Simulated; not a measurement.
# Li_Mg-Sb_O in MgO (Fm-3m), charge 0, part 2 of 2

Wanted: the geometry of Li_Mg-Sb_O at charge 0 in MgO (Fm-3m), and the states that it brings. We take a cell of 54 host atoms with 1 Mg and 1 O taken out and 1 Li and 1 Sb put in.

Plane-wave PAW DFT, r2SCAN; relaxation and single points of a defect supercell.

So far. Step 2 (Relaxing the atoms, r2SCAN): Among the atoms that came to bonding distance: O44–Sb28 2.26 Å (from 2.98).

## 3. Single point on the relaxed structure

Level of this step: plane-wave PAW DFT, r2SCAN; single point of a neutral defect supercell on the structure relaxed with r2SCAN; PAW set soft_1.

Defect states can disperse in a cell of this size, so the energy is taken again at a 2×2×2 shifted mesh, on the relaxed structure. This run also reports how far each state near the gap is spread.

The sampling is now a 2×2×2 shifted mesh.

File q0.point/input.yaml:

```yaml
crystal:
  checkpoint: "../q0.relax_smeared.run"
  host: checkpoint
basis:
  ecutwfc: 500
  xc_grid: 2
hamiltonian:
  xc: r2scan
  pseudopotentials: { kind: paw, paw: { folder: soft_1 } }
kpoints:
  mp_grid: { grid: [2, 2, 2], shift: [0.5, 0.5, 0.5] }
scf:
  occupations: { method: fermi_dirac, width: 0.01 }
  max_iter: 100
output:
  forces: true
  eigenvalues: true
  charged_corrections:
    epsilon: 3.24
    static_epsilon: 10.37
    defect_position: [0.583333, 0.583333, 0.416667]
  eigenstates: { localisation: true }
  populations: true
  band_densities: [{ bands: [v1, v1] }, { bands: [c1, c1] }]
  write_density: true
  write_potential: true
  volumetric_format: npy
checkpoint:
  read: "../q0.relax_smeared.run"
  write: "../q0.point.run"
  compress: false
  write_wavefunctions: false
  write_every: 100000
```

Launch:

```console
> dft run input.yaml --threads 4 --pin off --max-ram 7536MiB --backend cpu --events-out ev --progress --plain --runs-dir out
```

Numbers of over 12 decimals in the logs are rounded to 6 here.

The log of the run:

```text
[...]
crystal.checkpoint: the structure is that of <dir>, a `relax` run, at its step 15: its result, under r2scan at a charge of 0 e; 54 atoms read, 0 with a starting moment; crystal.structure_sha256 for this input is
[...]
Crystal: 54 atoms, lattice volume = 502.776 Å³
Basis set: ecut = 500 eV, 12675 PW (Γ), exchange–correlation on 144×144×144 points (8 copies of the dense FFT grid, shifted against one another)
Bands: 271, of which v1, the nominal top of the filled ones, is band 217 counted from 1 (216 counted from 0)
Symmetry: 1 space group operations
[...]
k-points: 4 of 8 (time reversal used)
[...]
SCF iter   7: F=-71650.343024 eV  HF=-71650.343024 eV  |F-HF|=8.56e-9  |Δ(HF+E_count)|=   1.11e-7  Δρ=3.41e-6  dr2=3.52e-8  dr2_τ=5.11e-9  ethr=2.30e-11  ⟨swp⟩=10.2  Hψ=7511  notcnv=0
SCF 1 converged in 7 iterations: F = -71650.343024 eV  dr2 = 3.52e-8
[...]
SCF converged after 7 iterations
Free energy (F): -71650.343024 eV
[...]
Internal energy: -71650.343024 eV  (E = F + TS)
E sigma→0 (E₀):  -71650.343024 eV
Fermi energy:    11.332630 eV
[...]
--- Forces (eV/Å), atoms counted from 1 ---
  atom   1  Mg    -0.00367399    -0.00224991     0.00018758
  atom   2  O     -0.00845330     0.00993652    -0.00853102
  [... 25 atoms left out ...]
  atom  28  Sb    -0.01283556    -0.09257764     0.04550079
  [... 3 atoms left out ...]
  atom  32  O      0.04641959     0.15277410    -0.04696193
  atom  33  Mg     0.00843879    -0.00571064    -0.02409528
  atom  34  O     -0.02723797    -0.01988269    -0.01411798
  atom  35  Mg    -0.01118187    -0.01504340    -0.05053835
  [... 8 atoms left out ...]
  atom  44  O     -0.00106011     0.01892430    -0.03290444
  atom  45  Mg     0.00934041     0.00454975     0.02019876
  atom  46  O     -0.00967722    -0.01250892    -0.02999214
  atom  47  Mg    -0.00165830     0.02909179    -0.01007986
  [... 3 atoms left out ...]
  atom  51  Li    -0.03179842    -0.01334476    -0.02274150
  [... 3 atoms left out ...]
  max |Σ_I F_I| component: 1.85e-2 eV/Å
--- Band table (eV) ---
[...]
[... further k-points left out ...]
--- Löwdin populations: 54 sites ---
  site symbol       q [e]
     0     Mg      8.4225
     1      O      7.4203
  [... 25 atoms left out ...]
    27     Sb     15.9349
  [... 3 atoms left out ...]
    31      O      7.4100
    32     Mg      8.4522
    33      O      7.4278
    34     Mg      8.4387
  [... 8 atoms left out ...]
    43      O      7.1935
    44     Mg      8.4374
    45      O      7.4131
    46     Mg      8.4535
  [... 3 atoms left out ...]
    50     Li      2.3064
  [... 3 atoms left out ...]
  spilling = 0.008508 (of n_electrons = 434.000000)
--- Band densities, each state counted as filled ---
  window                                       electrons  max residual (eV)  cut levels
  bands: [v1, v1]                               2.000000             2.0e-9           0
  bands: [c1, c1]                               2.000000             1.2e-4           0
```

Run time: 60 s. Hardware: 4 threads of Intel Xeon Platinum 8259CL at 2.50GHz (Skylake/Cascade Lake), shared host; peak memory 3.4 GiB; 3.6 min of CPU time.

Under r2SCAN at a 2×2×2 shifted mesh the largest force component on this structure is 0.15 eV/Å, so it isn't at rest in these settings.

From eigenstates.tsv, first k-point; energies on the run's zero. The participation number counts the atoms that a state is spread over, of 54; bands count from 0.

```
spin  band  energy (eV)  occupation  participation  largest share on  share
both   211        7.798        2.00           14.1               O32   0.19
both   212        7.814        2.00           11.4               O32   0.22
both   213        7.923        2.00           22.6               O34   0.09
both   214        7.960        2.00           19.6               O32   0.10
both   215       10.635        2.00            5.7              Sb28   0.38
both   216       11.059        2.00            5.4              Sb28   0.39
both   217       11.913        0.00            5.7              Sb28   0.36
both   218       14.445        0.00           52.1                O6   0.03
both   219       16.177        0.00           48.5               O12   0.04
both   220       16.604        0.00           43.8               O12   0.05
both   221       16.717        0.00           45.0              Li51   0.04
```

Under r2SCAN at the first k-point of a 2×2×2 shifted mesh, the highest filled state is spread over 5 of 54 atoms, and the lowest empty one, 0.85 eV above it, is spread over 6 of 54 atoms.

Löwdin populations of the atoms near the centre, and their excess over far atoms of the same element, which can also hold differences between inequivalent host sites (the log counts sites from 0):

| atom | distance from the centre (Å) | electrons | excess |
| --- | --- | --- | --- |
| Sb28 | 0.52 | 15.935 | - |
| Li51 | 1.71 | 2.306 | - |
| O44 | 2.21 | 7.193 | -0.233 |
| Mg35 | 2.51 | 8.439 | 0.005 |
| O34 | 2.53 | 7.428 | 0.001 |
| O46 | 2.55 | 7.413 | -0.014 |
| Mg47 | 2.58 | 8.454 | 0.020 |
| O32 | 2.61 | 7.410 | -0.017 |

Smooth density of the highest filled band in the ab plane at fractional z = 0.417, through the centre, with atoms of Sb and Li within 0.45 Å of it.

Ten even steps from '0' (0.00 Å⁻³) to '9' (0.20 Å⁻³), each cell a mean:
```
0000000000000000000000000
0000000000000000000000000
0000000000000000000000000
0000000000000000000000000
0000000000000000000000000
0000000000100000000000000
0000000012321000000000000
0000000024664200000000000
0000000026995200000000000
0000000025996410100000000
0000000003685751110000000
0000000001343244331000000
0000000000122001343100000
0000000000000001353100000
0000000000000001232100000
0000000000000000111000000
0000000000000000000000000
0000000000000000000000000
0000000000000000000000000
0000000000000000000000000
0000000000000000000000000
0000000000000000000000000
0000000000000000000000000
0000000000000000000000000
```
Columns run along a (8.9 Å), rows up along b (8.9 Å). Atoms in or near the plane, at fractional coordinates: Sb at (0.56, 0.53), Li at (0.70, 0.71).

Smooth density of the lowest empty band in the ab plane at fractional z = 0.417, through the centre, with atoms of Sb and Li within 0.45 Å of it.

Values in Å⁻³, 13 rows by 16 columns, each cell a mean:
```
0.00 0.00 0.00 0.00 0.00 0.00 0.00 0.00 0.00 0.00 0.00 0.00 0.00 0.00 0.00 0.00
0.00 0.00 0.00 0.00 0.00 0.00 0.00 0.00 0.00 0.00 0.00 0.00 0.00 0.00 0.00 0.00
0.00 0.00 0.00 0.00 0.00 0.00 0.00 0.00 0.00 0.00 0.00 0.00 0.00 0.00 0.00 0.00
0.00 0.00 0.00 0.00 0.00 0.00 0.01 0.00 0.00 0.01 0.00 0.00 0.00 0.00 0.00 0.00
0.00 0.00 0.00 0.00 0.00 0.01 0.02 0.01 0.01 0.03 0.04 0.01 0.00 0.00 0.00 0.00
0.00 0.00 0.00 0.00 0.00 0.00 0.01 0.01 0.03 0.05 0.10 0.05 0.01 0.00 0.00 0.00
0.00 0.00 0.00 0.00 0.00 0.00 0.00 0.00 0.01 0.05 0.11 0.10 0.02 0.00 0.00 0.00
0.00 0.00 0.00 0.00 0.00 0.00 0.00 0.00 0.02 0.07 0.12 0.08 0.03 0.00 0.00 0.00
0.00 0.00 0.00 0.00 0.00 0.00 0.00 0.00 0.00 0.02 0.04 0.03 0.01 0.00 0.00 0.00
0.00 0.00 0.00 0.00 0.00 0.00 0.00 0.00 0.00 0.00 0.00 0.00 0.00 0.00 0.00 0.00
0.00 0.00 0.00 0.00 0.00 0.00 0.00 0.00 0.00 0.00 0.00 0.00 0.00 0.00 0.00 0.00
0.00 0.00 0.00 0.00 0.00 0.00 0.00 0.00 0.00 0.00 0.00 0.00 0.00 0.00 0.00 0.00
0.00 0.00 0.00 0.00 0.00 0.00 0.00 0.00 0.00 0.00 0.00 0.00 0.00 0.00 0.00 0.00
```
Columns run along a (8.9 Å), rows up along b (8.9 Å). Atoms in or near the plane, at fractional coordinates: Sb at (0.56, 0.53), Li at (0.70, 0.71).

Electrostatic potential energy in the ab plane at fractional z = 0.417, through the centre, with atoms of Sb and Li within 0.45 Å of it. With pseudopotentials it is smooth inside the atoms' cores, unlike the true potential.

Values in eV, 13 rows by 16 columns, each cell a mean:
```
-10   8  10   8  -7 -16   4  11   9  -1 -17   0  10  10   5 -14
  4   8   3  -1   8   4   6  10   3   8   5   6   9  -2   2   8
 11  11  10   6  11  12  12  12  12  10   7   8  11   9   5  11
  8  11   9   6   5  10  12  11  11   9  -7  -9   7   9   5   2
 -8   8  10   6  -3   3   7  -6 -14  -5   2  -5   5  10   3 -18
 -1   7   3   1   8   7   8 -12 -25 -25 -12   8  11   8   5   3
 11  11   8  -2   9  12  12   5 -17 -25 -23   2  12  11   5  11
 11  12  11   8   7  10  12  12   8  -4  -6   6  11  10   6   6
 -4  10  11   5 -11  -5   9  12  10   4   2   9  12  10  -4 -20
-10   7   8   7   0  -8   5   9   7   2 -12   1  10  10   7  -9
  8  10   5  -3   9   9   9   8  -6   4   4   3   9   2   0  10
 12  12  12   9  10  12  12  12   9   7   9   9  10  10   6  10
  5  11  11   7  -3   2  10  12   8  -3  -4   8  11  10   2  -7
```
Columns run along a (8.9 Å; values clipped at the 3rd and 97th percentile), rows up along b (8.9 Å). Atoms in or near the plane, at fractional coordinates: Sb at (0.56, 0.53), Li at (0.70, 0.71).

From the caveats of place-levels on the r2SCAN run of this state at a 2×2×2 shifted mesh, each cut to its opening words:

- charge 0: its alignment with the host at atomic sites is doubtful: the cell is too small to show whether the defect's potential has decayed: take a larger one
- charge 0: the far atoms show a dipole or second moment of the defect's charge, for which the correction takes or leaves out 1.844 eV: further moments aren't read, and [...]

## 4. Summary of results

| Item | Value |
| --- | --- |
| charge | 0 |
| total moment | none, the run has no spin polarisation |
| energy over the lowest state of this charge, uncorrected | 0.31 eV |
| energy gained in the first finished relaxation of this state as set up | 8.63 eV, from the randomly displaced start |
| largest displacement from the ideal sites | 0.86 Å |
| atoms nearest to the centre | Sb 0.52, Li 1.71, O 2.21, Mg 2.51, O 2.53, O 2.55, Mg 2.58, O 2.61 Å |
| highest filled state at the first k-point | spread over 5 of 54 atoms |
| lowest empty state at the first k-point | 0.85 eV above it, spread over 6 of 54 atoms |

What this shows: At charge 0 the cell relaxes by 8.63 eV from its start (a figure that depends in part on that start) in its first finished relaxation; after the last one (r2SCAN) atoms stand up to 0.86 Å from the ideal sites; at the first k-point the highest filled state is spread over 5 of 54 atoms and the lowest empty one lies 0.85 eV above it. place-levels (r2SCAN) holds charge 0 at 2 μB (lowest) and 0 μB (0.31 eV over the lowest), and puts (+1/0) at 2.69 eV and (0/−1) at 3.33 eV above the valence top, with a gap of 5.68 eV. Another run of this charge, with another spin or start, lies 0.31 eV lower under r2SCAN at a 2×2×2 shifted mesh, so this is not the ground state. The energy fell by 8.627 eV from the randomly displaced start; against the sites as typed, Li51 ends farthest off, by 0.86 Å, once the mean shift is taken out. Fixed occupations did not converge here, and a width of 0.01 eV did. Keep in mind: the images are only 8.9 Å apart; r2SCAN makes the gap too small and tends to spread out bound carriers; spin–orbit coupling, which can matter with heavy atoms, is left out; force components of up to 0.15 eV/Å remain in a run at the final settings.

[Logs are printed without paths, hosts, clocks, repeated set-up lines and the standing remarks that a program may print on its own settings, such as how far it seeks lower states.]

[Hosts, paths, dates, database ids (printed as entryN), source tags and the programs' standing remarks are cut or masked in the printed files.]

[A defect's name tells the site on which it was built; relaxed atoms can leave that site.]

[For some hosts the program warned that the k-mesh of the response run may be too coarse for force constants and the static dielectric constant; such warnings are not shown here.]
